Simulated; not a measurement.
# LuVO3: parallel and opposed starts, part 3 of 3

Aim: find out whether LuVO3 carries moments, and which collinear order costs least.

Plane-wave spin-polarised DFT; first run at PBEsol with U = 3.2 eV on V d; each input names its own settings.

So far, largest site moment (μB): step 2 (run 1 (ferro ++++)) 1.54; step 3 (order 2, typed as antiferro +−−+) 1.50; step 4 (order 3, typed as antiferro q=(0,0,1/2) +−+−+−−+) 1.52; step 5 (order 4, typed as antiferro q=(1/2,0,0) +−+−+−+−) 1.52.

**6. Run 5 (antiferro q=(1/2,0,1/2) +−+−+−−+)**

Level of this step: PBEsol with U = 3.2 eV on V d; plane-wave spin-polarised DFT, collinear, default PAW files, self-consistent single point.

The shells start from the occupation matrices of the lowest run so far, in the hope that the orders share one orbital state.

This order needs a doubled cell of 40 atoms.

This run holds the same structure in another cell (c 5.242 → 7.714 Å, β 90.0 → 42.8°).

Contents of input.yaml:

```yaml
crystal:
  lattice:
    - [11.317344, 0.0, 0.0]
    - [0.0, 7.593422, 0.0]
    - [5.658672, 0.0, 5.241979]
  atoms:
    - { symbol: Lu, position: [0.45289, 0.75, 0.022912] }
    - { symbol: Lu, position: [0.95289, 0.75, 0.022912] }
    - { symbol: Lu, position: [0.975802, 0.75, 0.477088] }
    - { symbol: Lu, position: [0.475802, 0.75, 0.477088] }
    - { symbol: Lu, position: [0.024198, 0.25, 0.522912] }
    - { symbol: Lu, position: [0.524198, 0.25, 0.522912] }
    - { symbol: Lu, position: [0.54711, 0.25, 0.977088] }
    - { symbol: Lu, position: [0.04711, 0.25, 0.977088] }
    - { symbol: V, position: [0.25, 0.5, 0.0], spin: 2.0 }
    - { symbol: V, position: [0.75, 0.5, 0.0], spin: -2.0 }
    - { symbol: V, position: [0.25, 0.0, 0.0], spin: 2.0 }
    - { symbol: V, position: [0.75, 0.0, 0.0], spin: -2.0 }
    - { symbol: V, position: [0.75, 0.5, 0.5], spin: 2.0 }
    - { symbol: V, position: [0.25, 0.5, 0.5], spin: -2.0 }
    - { symbol: V, position: [0.75, 0.0, 0.5], spin: -2.0 }
    - { symbol: V, position: [0.25, 0.0, 0.5], spin: 2.0 }
    - { symbol: O, position: [0.1579235, 0.25, 0.12963] }
    - { symbol: O, position: [0.6579235, 0.25, 0.12963] }
    - { symbol: O, position: [0.997884, 0.93477, 0.190344] }
    - { symbol: O, position: [0.497884, 0.93477, 0.190344] }
    - { symbol: O, position: [0.997884, 0.56523, 0.190344] }
    - { symbol: O, position: [0.497884, 0.56523, 0.190344] }
    - { symbol: O, position: [0.188228, 0.93477, 0.309656] }
    - { symbol: O, position: [0.688228, 0.93477, 0.309656] }
    - { symbol: O, position: [0.188228, 0.56523, 0.309656] }
    - { symbol: O, position: [0.688228, 0.56523, 0.309656] }
    - { symbol: O, position: [0.2875535, 0.25, 0.37037] }
    - { symbol: O, position: [0.7875535, 0.25, 0.37037] }
    - { symbol: O, position: [0.7124465, 0.75, 0.62963] }
    - { symbol: O, position: [0.2124465, 0.75, 0.62963] }
    - { symbol: O, position: [0.811772, 0.43477, 0.690344] }
    - { symbol: O, position: [0.311772, 0.43477, 0.690344] }
    - { symbol: O, position: [0.811772, 0.06523, 0.690344] }
    - { symbol: O, position: [0.311772, 0.06523, 0.690344] }
    - { symbol: O, position: [0.002116, 0.43477, 0.809656] }
    - { symbol: O, position: [0.502116, 0.43477, 0.809656] }
    - { symbol: O, position: [0.002116, 0.06523, 0.809656] }
    - { symbol: O, position: [0.502116, 0.06523, 0.809656] }
    - { symbol: O, position: [0.8420765, 0.75, 0.87037] }
    - { symbol: O, position: [0.3420765, 0.75, 0.87037] }
magnetization:
  spin_polarized: true
kpoints:
  mp_grid: { grid: [3, 4, 6] }
hamiltonian:
  xc: pbesol
  hubbard:
    occupation_matrices:
      a4_more:
        matrix:
          - [0.5673, 0.2458, -0.136, -0.1551, 0.2065]
          - [0.2458, 0.4641, -0.0176, -0.1028, 0.1893]
          - [-0.136, -0.0176, 0.4648, 0.244, 0.2361]
          - [-0.1551, -0.1028, 0.244, 0.5352, 0.1581]
          - [0.2065, 0.1893, 0.2361, 0.1581, 0.6142]
      a4_less:
        matrix:
          - [0.1184, -0.0518, -0.0247, 0.03, -0.0091]
          - [-0.0518, 0.1684, 0.0204, 0.0032, -0.0343]
          - [-0.0247, 0.0204, 0.1205, -0.0504, -0.0026]
          - [0.03, 0.0032, -0.0504, 0.1545, -0.0211]
          - [-0.0091, -0.0343, -0.0026, -0.0211, 0.0951]
      a5_more:
        matrix:
          - [0.5673, 0.2458, 0.136, -0.1551, -0.2065]
          - [0.2458, 0.4641, 0.0176, -0.1028, -0.1893]
          - [0.136, 0.0176, 0.4648, -0.244, 0.2361]
          - [-0.1551, -0.1028, -0.244, 0.5352, -0.1581]
          - [-0.2065, -0.1893, 0.2361, -0.1581, 0.6142]
      a5_less:
        matrix:
          - [0.1184, -0.0518, 0.0247, 0.03, 0.0091]
          - [-0.0518, 0.1684, -0.0204, 0.0032, 0.0343]
          - [0.0247, -0.0204, 0.1205, 0.0504, -0.0026]
          - [0.03, 0.0032, 0.0504, 0.1545, 0.0211]
          - [0.0091, 0.0343, -0.0026, 0.0211, 0.0951]
      a6_more:
        matrix:
          - [0.5673, -0.2458, 0.136, -0.1551, 0.2065]
          - [-0.2458, 0.4641, -0.0176, 0.1028, -0.1893]
          - [0.136, -0.0176, 0.4648, -0.244, -0.2361]
          - [-0.1551, 0.1028, -0.244, 0.5352, 0.1581]
          - [0.2065, -0.1893, -0.2361, 0.1581, 0.6142]
      a6_less:
        matrix:
          - [0.1184, 0.0518, 0.0247, 0.03, -0.0091]
          - [0.0518, 0.1684, 0.0204, -0.0032, 0.0343]
          - [0.0247, 0.0204, 0.1205, 0.0504, 0.0026]
          - [0.03, -0.0032, 0.0504, 0.1545, -0.0211]
          - [-0.0091, 0.0343, 0.0026, -0.0211, 0.0951]
      a7_more:
        matrix:
          - [0.5673, -0.2458, -0.136, -0.1551, -0.2065]
          - [-0.2458, 0.4641, 0.0176, 0.1028, 0.1893]
          - [-0.136, 0.0176, 0.4648, 0.244, -0.2361]
          - [-0.1551, 0.1028, 0.244, 0.5352, -0.1581]
          - [-0.2065, 0.1893, -0.2361, -0.1581, 0.6142]
      a7_less:
        matrix:
          - [0.1184, 0.0518, -0.0247, 0.03, 0.0091]
          - [0.0518, 0.1684, -0.0204, -0.0032, -0.0343]
          - [-0.0247, -0.0204, 0.1205, -0.0504, 0.0026]
          - [0.03, -0.0032, -0.0504, 0.1545, 0.0211]
          - [0.0091, -0.0343, 0.0026, 0.0211, 0.0951]
    sites:
      - { site: 8, l: d, u_eff: 3.2, starting_ns: [{ spin: up, occupation_matrix: a4_more }, { spin: down, occupation_matrix: a4_less }] }
      - { site: 9, l: d, u_eff: 3.2, starting_ns: [{ spin: up, occupation_matrix: a4_less }, { spin: down, occupation_matrix: a4_more }] }
      - { site: 10, l: d, u_eff: 3.2, starting_ns: [{ spin: up, occupation_matrix: a5_more }, { spin: down, occupation_matrix: a5_less }] }
      - { site: 11, l: d, u_eff: 3.2, starting_ns: [{ spin: up, occupation_matrix: a5_less }, { spin: down, occupation_matrix: a5_more }] }
      - { site: 12, l: d, u_eff: 3.2, starting_ns: [{ spin: up, occupation_matrix: a6_more }, { spin: down, occupation_matrix: a6_less }] }
      - { site: 13, l: d, u_eff: 3.2, starting_ns: [{ spin: up, occupation_matrix: a6_less }, { spin: down, occupation_matrix: a6_more }] }
      - { site: 14, l: d, u_eff: 3.2, starting_ns: [{ spin: up, occupation_matrix: a7_less }, { spin: down, occupation_matrix: a7_more }] }
      - { site: 15, l: d, u_eff: 3.2, starting_ns: [{ spin: up, occupation_matrix: a7_more }, { spin: down, occupation_matrix: a7_less }] }
    projectors: ortho-atomic
scf:
  occupations: { method: fermi_dirac, width: 0.1 }
  lower_state_search: "off"
checkpoint:
  write: ground.run
  compress: false
  write_wavefunctions: false
  write_every: 100000
```

Launch:

```console
> dft run input.yaml --threads 32 --pin off --max-ram 92160MiB --backend cuda --events-out ev --progress --plain --runs-dir out --max-vram 78GiB
```

Numbers of over 12 decimals in the logs are rounded to 6 here.

The log of the run:

```text
[...]
Crystal: 40 atoms, lattice volume = 450.482 Å³
Basis set: ecut = 420 eV, 8783 PW (Γ)
Bands: 279, of which v1, the nominal top of the filled ones, is band 224 counted from 1 (223 counted from 0)
Symmetry: 2 space group operations
[...]
k-points: 38 of 72
[...]
Starting moments: Σ|m| = 16 μB on 8 of 40 sites
[...]
Free energy (F): -153473.997007 eV
[...]
Internal energy: -153473.996413 eV  (E = F + TS)
E sigma→0 (E₀):  -153473.996710 eV
Entropy (-TS):   -0.000594 eV (-0.015 meV/atom)
Fermi energy:    14.226686 eV
[...]
--- Specified on-site occupations, and those of the state reported ---
  electrons in the specified blocks: 26.4200 specified, 26.3985 found
[...]
and 8 further, of a largest change up to 0.0128
Occupation matrices written to <dir>
[key lines of the parts left out:]
SCF converged after 42 iterations
Magnetization: 0.0000 μB (224.0000 up, 224.0000 down)
```

The job ended after 19 s (1 × NVIDIA GB200 with 32 threads of Arm Neoverse V2, shared host; peak memory 3 GiB; 5.5 min of CPU time).

The run ends antiferromagnetic, with moments up to 1.53 μB, 1.76 meV an atom above the first run in free energy.

**7. The states side by side**

Lowest of the starts tried; no proof of the ground state. Ranking, by row:

| typed order | final state | order kept | energy over the lowest (meV an atom) | energy (meV a magnetic atom) | largest moment (μB) | net moment (μB a cell) | atoms |
| --- | --- | --- | --- | --- | --- | --- | --- |
| ferro ++++ | ferromagnetic | yes | 0 | 0 | 1.537 | 8 | 20 |
| antiferro q=(1/2,0,0) +-+-+-+- | antiferromagnetic | yes | 1.536 | 7.681 | 1.521 | 0 | 40 |
| antiferro q=(1/2,0,1/2) +-+-+--+ | antiferromagnetic | yes | 1.759 | 8.797 | 1.527 | 0 | 40 |
| antiferro q=(0,0,1/2) +-+-+--+ | antiferromagnetic | yes | 2.216 | 11.08 | 1.522 | 0 | 40 |
| antiferro +--+ | antiferromagnetic | yes | 3.89 | 19.45 | 1.497 | 0 | 20 |

**8. Against a Heisenberg model**

Couplings from a run on the lowest state (constrained moments), the nearest shells, then any above a tenth of the largest J:

| pair | distance (Å) | mean J (meV) | range within the shell (meV) |
| --- | --- | --- | --- |
| V–V | 3.80 | 1.87 | 0 |
| V–V | 3.86 | 2.14 | 0 |
| V–V | 5.24 | -0.0112 | 0 |
| V–V | 5.41 | 0.0622 | 0 |
| V–V | 5.66 | -0.108 | 0 |
| V–V | 6.47 | -0.00769 | 0 |
| V–V | 6.81 | -0.00164 | 0 |
| V–V | 7.59 | 0.0405 | 0 |

With E = −Σ J e·e over ordered pairs, summed pair by pair out to 8.60 Å, the orders cost (meV a magnetic atom):

| typed order | self-consistent | from the couplings |
| --- | --- | --- |
| ferro ++++ | 0.0 | 0.0 |
| antiferro q=(1/2,0,0) +-+-+-+- | 7.7 | 8.9 |
| antiferro q=(1/2,0,1/2) +-+-+--+ | 8.8 | 12.3 |
| antiferro q=(0,0,1/2) +-+-+--+ | 11.1 | 13.0 |
| antiferro +--+ | 19.4 | 24.5 |

**9. Results**

| Quantity | Value |
| --- | --- |
| lowest state found | ferromagnetic (typed ferro ++++) |
| largest site moment in that state | 1.54 μB |
| net moment a cell in that state | 8 μB |
| next state | antiferromagnetic, 7.68 meV a magnetic atom higher |

In words: Of the runs that finished, the ferromagnetic state from the start «ferro ++++» lies lowest, with moments up to 1.54 μB, 7.7 meV a magnetic atom below the next, an antiferromagnetic state. The moments on V change by no more than 3 % between the orders, so they keep their size. The couplings rank the orders as the self-consistent runs do; the largest miss is 5.03 meV, on an order at 19.4 meV.

What this leaves open: Only 5 distinct collinear end states were compared; further patterns, canted and longer-period orders are not in the ranking. Computed site moments are spin alone, inside a sphere; measured ones hold the orbital part as well. The cell is a computed entry of a database, at its computed volume; whether it is the phase that this substance takes at low temperature was not checked, so the results belong to this structure alone.

Computed beside measured:

| quantity | measured | PBEsol with U = 3.2 eV on V d |
| --- | --- | --- |
| moment (V) (μB) | 1.2 | 1.54 (+28.1 %) |

Measured values from arxiv:1503.07081 (2015).

**Verdict.** The moment is off by +28.1 %. No cell relaxation is part of this session.

[Logs and program files are shortened in this print: banners, set-up blocks, solver, clock and traceback lines can be left out without a mark of their own.]

[Logs are printed without paths, hosts, clocks, repeated set-up lines and the standing remarks that a program may print on its own settings, such as how far it seeks lower states.]

[Hosts, paths, dates, database ids (printed as entryN), source tags and the programs' standing remarks are cut or masked in the printed files.]

[Where a cell is said to come from a database of computed structures, the database is the Materials Project.]
